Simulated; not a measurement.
# Cd_Ra in RaF2 (Fm-3m), charge 0, part 2 of 2

One charge state (0) of a substitutional impurity in RaF2 (Fm-3m), run in a cell of 48 host atoms with 1 Ra taken out and 1 Cd put in.

Plane-wave PAW DFT, PBEsol; relaxation and single points of a defect supercell.

So far: Set-up; Relaxing the atoms, PBEsol.

## 3. Single point

Level of this step: plane-wave PAW DFT, PBEsol; single point of a neutral defect supercell on the structure relaxed with PBEsol.

The relaxed structure is kept and the sampling changed to a 2×2×2 shifted mesh. This run also reports how far each state near the gap is spread.

The sampling is now a 2×2×2 shifted mesh.

q0.point/input.yaml

```yaml
crystal:
  checkpoint: "../q0.relax.run"
  host: checkpoint
basis:
  ecutwfc: 420
  xc_grid: 2
hamiltonian:
  xc: pbesol
kpoints:
  mp_grid: { grid: [2, 2, 2], shift: [0.5, 0.5, 0.5] }
scf:
  occupations: { method: fermi_dirac, width: 0.01 }
  max_iter: 80
output:
  forces: true
  eigenvalues: true
  charged_corrections:
    epsilon: 2.45
    static_epsilon: 8.44
    defect_position: [0.75, 0.75, 0.5]
  eigenstates: { localisation: true }
  populations: true
  band_densities: [{ bands: [v1, v1] }, { bands: [c1, c1] }]
  write_density: true
  write_potential: true
  volumetric_format: npy
checkpoint:
  read: "../q0.relax.run"
  write: "../q0.point.run"
  compress: false
  write_wavefunctions: false
  write_every: 100000
```

Command:

```console
$ dft run input.yaml --threads 4 --pin off --max-ram 7536MiB --backend cpu --events-out ev --progress --plain --runs-dir out
```

Numbers of over 12 decimals in the logs are rounded to 6 here.

What it wrote:

```text
[...]
crystal.checkpoint: the structure is that of <dir>, a `relax` run, at its step 11: its result, under pbesol at a charge of 0 e; 48 atoms read, 0 with a starting moment; crystal.structure_sha256 for this input is
[...]
Crystal: 48 atoms, lattice volume = 1014.814 Å³
Basis set: ecut = 420 eV, 19861 PW (Γ), exchange–correlation on 180×180×180 points (8 copies of the dense FFT grid, shifted against one another)
Bands: 327, of which v1, the nominal top of the filled ones, is band 272 counted from 1 (271 counted from 0)
Symmetry: 1 space group operations
[...]
k-points: 4 of 8 (time reversal used)
[...]
Stability of the state it starts from, as read at its close in the unpolarized treatment: not read negative (Ritz values of 1 − χ₀K, real part plus size of imaginary part, from 0.99 to 1.1, by its mixing steps under no symmetry)
[...]
iter 1 solved again at ethr=2.13e-7 eV; its pass at ethr=3.10e-3 eV (dr2=1.16e-3 eV) is discarded
[...]
SCF iter   4: F=-261665.401792 eV  HF=-261665.401792 eV  |F-HF|=9.13e-8  |Δ(HF+E_count)|=   7.18e-7  Δρ=8.36e-7  dr2=9.36e-9  ethr=1.84e-11  ⟨swp⟩=16.0  Hψ=10075  notcnv=0
SCF 1 converged in 4 iterations: F = -261665.401792 eV  dr2 = 9.36e-9
[...]
SCF converged after 4 iterations
Free energy (F): -261665.401792 eV
[...]
Internal energy: -261665.401792 eV  (E = F + TS)
E sigma→0 (E₀):  -261665.401792 eV
Fermi energy:    7.462973 eV
[...]
--- Forces (eV/Å), atoms counted from 1 ---
  atom   1  Ra    -0.00120908    -0.00077028     0.00111882
  atom   2  Ra    -0.00069648     0.00418846    -0.00281642
  [... 1 atom left out ...]
  atom   4  Ra    -0.00272255    -0.00573049     0.00370136
  [... 11 atoms left out ...]
  atom  16  Cd     0.00298061     0.00019075    -0.00059400
  atom  17  F      0.00614572     0.00538258     0.00676611
  [... 10 atoms left out ...]
  atom  28  F      0.00327303    -0.00509654    -0.00506336
  [... 2 atoms left out ...]
  atom  31  F     -0.00697699     0.00388442    -0.00585029
  atom  32  F     -0.00518034    -0.00342698     0.00283283
  [... 3 atoms left out ...]
  atom  36  F      0.00411412    -0.00407657    -0.00567068
  [... 6 atoms left out ...]
  atom  43  F      0.00098473     0.00036758     0.00336421
  [... 1 atom left out ...]
  atom  45  F     -0.00184077     0.00007425    -0.00303322
  [... 2 atoms left out ...]
  atom  48  F     -0.00162751    -0.00015152     0.00160557
  max |Σ_I F_I| component: 7.18e-6 eV/Å
--- Band table (eV) ---
[...]
[... further k-points left out ...]
--- Löwdin populations: 48 sites ---
  site symbol       q [e]
     0     Ra     18.2136
     1     Ra     18.2131
  [... 1 atom left out ...]
     3     Ra     18.2132
  [... 11 atoms left out ...]
    15     Cd     18.4703
    16      F      7.7463
  [... 10 atoms left out ...]
    27      F      7.7449
  [... 2 atoms left out ...]
    30      F      7.7463
    31      F      7.7436
  [... 3 atoms left out ...]
    35      F      7.7714
  [... 6 atoms left out ...]
    42      F      7.7805
  [... 1 atom left out ...]
    44      F      7.7812
  [... 2 atoms left out ...]
    47      F      7.7678
  spilling = 0.006343 (of n_electrons = 544.000000)
--- Band densities, each state counted as filled ---
  window                                       electrons  max residual (eV)  cut levels
  bands: [v1, v1]                               2.000000             2.9e-9           0
  bands: [c1, c1]                               2.000000             3.2e-4           0
```

The job ended after 1.9 min (4 threads of Arm Neoverse V2, shared host; peak memory 6.1 GiB).

Under PBEsol at a 2×2×2 shifted mesh the largest force component on this structure is 0.01 eV/Å.

States next to the filling edge at the first k-point, on the run's own zero (eigenstates.tsv). The participation number counts the atoms that a state is spread over, of 48; bands count from 0.

```csv
spin,band,energy (eV),occupation,participation,largest share on,share
both,266,4.644,2.00,11.7,F43,0.20
both,267,4.645,2.00,8.9,F45,0.28
both,268,4.673,2.00,8.8,F45,0.22
both,269,4.691,2.00,7.9,F45,0.23
both,270,4.716,2.00,9.3,F43,0.21
both,271,4.725,2.00,10.6,F48,0.19
both,272,10.266,0.00,5.4,Cd16,0.39
both,273,11.771,0.00,32.9,F47,0.06
both,274,11.803,0.00,37.7,F40,0.05
both,275,11.834,0.00,35.4,F46,0.05
both,276,12.126,0.00,42.3,Ra12,0.04
```

Under PBEsol at the first k-point of a 2×2×2 shifted mesh, the highest filled state is spread over 11 of 48 atoms, and the lowest empty one, 5.54 eV above it, is spread over 5 of 48 atoms.

Löwdin populations of the atoms near the centre, and their excess over far atoms of the same element, which can also hold differences between inequivalent host sites (the log counts sites from 0):

```csv
atom,distance from the centre (Å),electrons,excess
Cd16,0.11,18.470,-
F32,2.22,7.744,-0.040
F28,2.25,7.745,-0.038
F17,2.34,7.746,-0.037
F31,2.35,7.746,-0.037
F48,2.66,7.768,-0.016
F36,2.72,7.771,-0.012
F43,2.89,7.781,-0.003
```

Smooth density of the highest filled band in the ac plane at fractional y = 0.750, through the centre, with atoms of Ra and Cd and F within 0.45 Å of it.

Ten steps, logarithmic in the rise over the least value, from '_' (0.00 × 1e-1 Å⁻³) to '@' (7.64 × 1e-1 Å⁻³), each cell a mean:
```
..____________________________....____________________________
______________________________________________________________
________________________________________________....__________
____________________________________________..------..________
________________..________________________..==####==..________
____________..::::..______________________..++@@%%--__________
____________..::::________________________::##@@##::__________
________________________________________..--****==..__________
__________________________________________..::..______________
__..::..____________________________....______..::____________
==**++::..______________________..++++==..__..====::..____::::
%%%%++::____________________::==**%%##==..::======--..__::**%%
++++::..__________________..--**%%++==..__::--++--____..--##%%
__________________________..::==--..________..::..______::----
____________________________....____________..::--::__________
____________________________________________==####==..________
________________....______________________..++%%**::__________
____________..::::::____________________..==%%%%==..__________
____________..::..______________________..--====::____________
__________________________________________......______________
______________________________________________________________
______________________________________________________________
______________________________________________________________
....__________________________....__________________________..
```
Columns run along a (11.0 Å), rows up along c (11.0 Å). Atoms in or near the plane, at fractional coordinates: Ra at (0.00, 0.26), Ra at (0.25, 0.00), Ra at (0.51, 0.75), Cd at (0.76, 0.51), F at (0.00, 0.00), F at (0.25, 0.75), F at (0.54, 0.50), F at (0.75, 0.30), F at (0.00, 0.50), F at (0.25, 0.26), F at (0.51, 0.00), F at (0.75, 0.74).

Smooth density of the lowest empty band in the ac plane at fractional y = 0.750, through the centre, with atoms of Ra and Cd and F within 0.45 Å of it.

Values in Å⁻³, 13 rows by 16 columns, each cell a mean:
```
0.00 0.00 0.00 0.00 0.00 0.00 0.00 0.00 0.00 0.00 0.00 0.00 0.00 0.00 0.00 0.00
0.00 0.00 0.00 0.00 0.00 0.00 0.00 0.00 0.00 0.00 0.00 0.00 0.00 0.00 0.00 0.00
0.00 0.00 0.00 0.00 0.00 0.00 0.00 0.00 0.00 0.00 0.00 0.01 0.01 0.00 0.00 0.00
0.00 0.00 0.00 0.00 0.00 0.00 0.00 0.00 0.00 0.00 0.00 0.03 0.07 0.00 0.00 0.00
0.00 0.00 0.00 0.00 0.00 0.00 0.00 0.00 0.00 0.00 0.00 0.01 0.03 0.04 0.02 0.01
0.01 0.00 0.00 0.00 0.00 0.00 0.00 0.01 0.00 0.01 0.02 0.06 0.06 0.07 0.04 0.01
0.02 0.01 0.00 0.00 0.00 0.00 0.01 0.01 0.06 0.13 0.04 0.05 0.11 0.06 0.02 0.06
0.00 0.00 0.00 0.00 0.00 0.00 0.00 0.00 0.00 0.01 0.05 0.05 0.04 0.02 0.00 0.00
0.00 0.00 0.00 0.00 0.00 0.00 0.00 0.00 0.00 0.01 0.01 0.06 0.12 0.00 0.00 0.00
0.00 0.00 0.00 0.00 0.00 0.00 0.00 0.00 0.00 0.00 0.00 0.02 0.03 0.00 0.00 0.00
0.00 0.00 0.00 0.00 0.00 0.00 0.00 0.00 0.00 0.00 0.00 0.01 0.01 0.00 0.00 0.00
0.00 0.00 0.00 0.00 0.00 0.00 0.00 0.00 0.00 0.00 0.00 0.00 0.00 0.00 0.00 0.00
0.00 0.00 0.00 0.00 0.00 0.00 0.00 0.00 0.00 0.00 0.00 0.00 0.00 0.00 0.00 0.00
```
Columns run along a (11.0 Å), rows up along c (11.0 Å). Atoms in or near the plane, at fractional coordinates: Ra at (0.00, 0.26), Ra at (0.25, 0.00), Ra at (0.51, 0.75), Cd at (0.76, 0.51), F at (0.00, 0.00), F at (0.25, 0.75), F at (0.54, 0.50), F at (0.75, 0.30), F at (0.00, 0.50), F at (0.25, 0.26), F at (0.51, 0.00), F at (0.75, 0.74).

Electrostatic potential energy in the ac plane at fractional y = 0.750, through the centre, with atoms of Ra and Cd and F within 0.45 Å of it. With pseudopotentials it is smooth inside the atoms' cores, unlike the true potential.

Ten even steps from '0' (-65 eV) to '9' (13 eV), each cell a mean:
```
4799830531689964589999999999974
9999862137899998999999999999998
9999887789999999999999999999999
9999999999999987667899999999999
9999999767999841105899977899999
9999997435998516804899534799999
9999996447997315316898445999999
9999999899998521378999889999999
9999999999998877899999999999999
9999999999999999999999877789999
6699999999999999867998665679998
3589999999999997435887545679974
4799999999999996447986656789974
9999999999999999899997778999998
8889999999999999999999999999999
5468999999999999999999866899987
2027999757999999999998434899851
9127996335999999999998547998616
2168996458999999999999999998503
4789999899999999999999999998743
8999999998999999999999999999888
9999998756789999999999999999999
6699985110479997679999999999998
3489851790379963359999999999984
```
Columns run along a (11.0 Å; values clipped at the 3rd and 97th percentile), rows up along c (11.0 Å). Atoms in or near the plane, at fractional coordinates: Ra at (0.00, 0.26), Ra at (0.25, 0.00), Ra at (0.51, 0.75), Cd at (0.76, 0.51), F at (0.00, 0.00), F at (0.25, 0.75), F at (0.54, 0.50), F at (0.75, 0.30), F at (0.00, 0.50), F at (0.25, 0.26), F at (0.51, 0.00), F at (0.75, 0.74).

## 4. A faulty input

The same state is set up once more, with less care.

q0.try2/input.yaml

```yaml
crystal:
  lattice:
    - [-6.33056001, 6.33056001, 6.33056001]
    - [6.33056001, -6.33056001, 6.33056001]
    - [6.33056001, 6.33056001, -6.33056001]
  atoms:
    - { symbol: Ra, position: [-0.00407493, -0.00489421, -0.00525718] }
    - { symbol: Ra, position: [-0.00335973, 0.24589425, 0.74640918] }
[... 1 atom line left out ...]
    - { symbol: Ra, position: [-0.00147259, 0.74952249, 0.25658958] }
[... 7 atom lines left out ...]
    - { symbol: Ra, position: [0.50629207, 0.74951667, 0.7482811] }
    - { symbol: Ra, position: [0.75029238, -0.0014251, 0.25572994] }
[... 2 atom lines left out ...]
    - { symbol: Cd, position: [0.75703177, 0.74893926, 0.50880263] }
    - { symbol: F, position: [-0.03712255, -0.0361147, 0.7121407] }
[... 10 atom lines left out ...]
    - { symbol: F, position: [0.54456109, 0.74977412, 0.49816149] }
[... 2 atom lines left out ...]
    - { symbol: F, position: [0.74873661, 0.53464974, 0.49800844] }
    - { symbol: F, position: [0.74883334, 0.74978566, 0.29731418] }
[... 3 atom lines left out ...]
    - { symbol: F, position: [-0.00133315, 0.74937905, 0.50275087] }
[... 6 atom lines left out ...]
    - { symbol: F, position: [0.48758186, 0.48518318, 0.23792059] }
[... 1 atom line left out ...]
    - { symbol: F, position: [0.75181748, 0.01524301, 0.50207697] }
[... 2 atom lines left out ...]
    - { symbol: F, position: [0.75247291, 0.74933672, 0.74346806] }
  host:
    repeats: [1, 1, 1]
    atoms:
      - { symbol: Ra, position: [0.0, 0.0, 0.0] }
      - { symbol: Ra, position: [0.0, 0.25, 0.75] }
      # ... 46 more atoms of the perfect host
basis:
  ecutwfc: 420
  xc_grid: 2
hamiltonian:
  XC: pbesol
kpoints:
  mp_grid: { grid: [1, 1, 1], shift: [0.25, 0.25, 0.25] }
scf:
  occupations: { method: fixed }
  max_iter: 75
output:
  forces: true
  eigenvalues: true
  charged_corrections:
    epsilon: 2.45
    static_epsilon: 8.44
    defect_position: [0.75, 0.75, 0.5]
```

What it wrote:

```text
Error: YAML parse error: error: line 110 column 3: unknown field `XC`, expected one of xc, dispersion, noncollinear_xc, pseudopotentials, hubbard, deformation_potential_offset, integrals
   --> <input>:110:3
    |
108 |   xc_grid: 2
109 | hamiltonian:
110 |   XC: pbesol
    |   ^ unknown field `XC`, expected one of xc, dispersion, noncollinear_xc, pseudopotentials, hubbard, deformation_potential_offset, integrals
111 | kpoints:
112 |   mp_grid: { grid: [1, 1, 1], shift: [0.25, 0.25, 0.25] }
    |
```

Wall time 0.02 s (4 threads); peak memory 0.022 GiB.

The program refused the input before any cycle.

The program's message: “Error: YAML parse error: error: line 110 column 3: unknown field `XC`, expected one of xc, dispersion, noncollinear_xc, pseudopotentials, hubbard, deformation_potential_offset, integrals”

A key was misspelt on purpose.

What was changed: hamiltonian.xc = "XC" (was "xc").

From the caveats of place-levels on the PBEsol run of this state at a 2×2×2 shifted mesh, each cut to its opening words:

- charge 0: its alignment with the host at atomic sites is doubtful: the cell is too small to show whether the defect's potential has decayed: take a larger one

## 5. Outcome

```yaml
charge: 0
total_moment: none, the run has no spin polarisation
energy_gained_in_the_first_finished_relaxation_of_this_state_as_set_up: 1.41 eV, from the randomly displaced start
largest_displacement_from_the_ideal_sites: 0.52 Å
neighbours_of_cd16: F 2.28, F 2.28, F 2.29, F 2.30, F 2.59, F 2.67 Å
move_of_cd16_off_its_site: 0.10 Å
highest_filled_state_at_the_first_k_point: spread over 11 of 48 atoms
lowest_empty_state_at_the_first_k_point: 5.54 eV above it, spread over 5 of 48 atoms
```

At charge 0 the cell relaxes by 1.41 eV from its start (a figure that depends in part on that start) in its first finished relaxation; after the last one (PBEsol) atoms stand up to 0.52 Å from the ideal sites; at the first k-point the highest filled state is spread over 11 of 48 atoms and the lowest empty one lies 5.54 eV above it. place-levels (PBEsol) holds charge 0 at 0 μB, and puts (+1/0) at 0.03 eV and (0/−1) at 4.79 eV above the valence top, with a gap of 6.00 eV. The energy fell by 1.408 eV from the randomly displaced start; against the sites as typed, F32 ends farthest off, by 0.52 Å, once the mean shift is taken out. Limits: PBEsol makes the gap too small and tends to spread out bound carriers; spin–orbit coupling, which can matter with heavy atoms, is left out.

[Logs are printed without paths, hosts, clocks, repeated set-up lines and the standing remarks that a program may print on its own settings, such as how far it seeks lower states.]

[Hosts, paths, dates, database ids (printed as entryN), source tags and the programs' standing remarks are cut or masked in the printed files.]

[A defect's name tells the site on which it was built; relaxed atoms can leave that site.]

[For some hosts the program warned that the k-mesh of the response run may be too coarse for force constants and the static dielectric constant; such warnings are not shown here.]
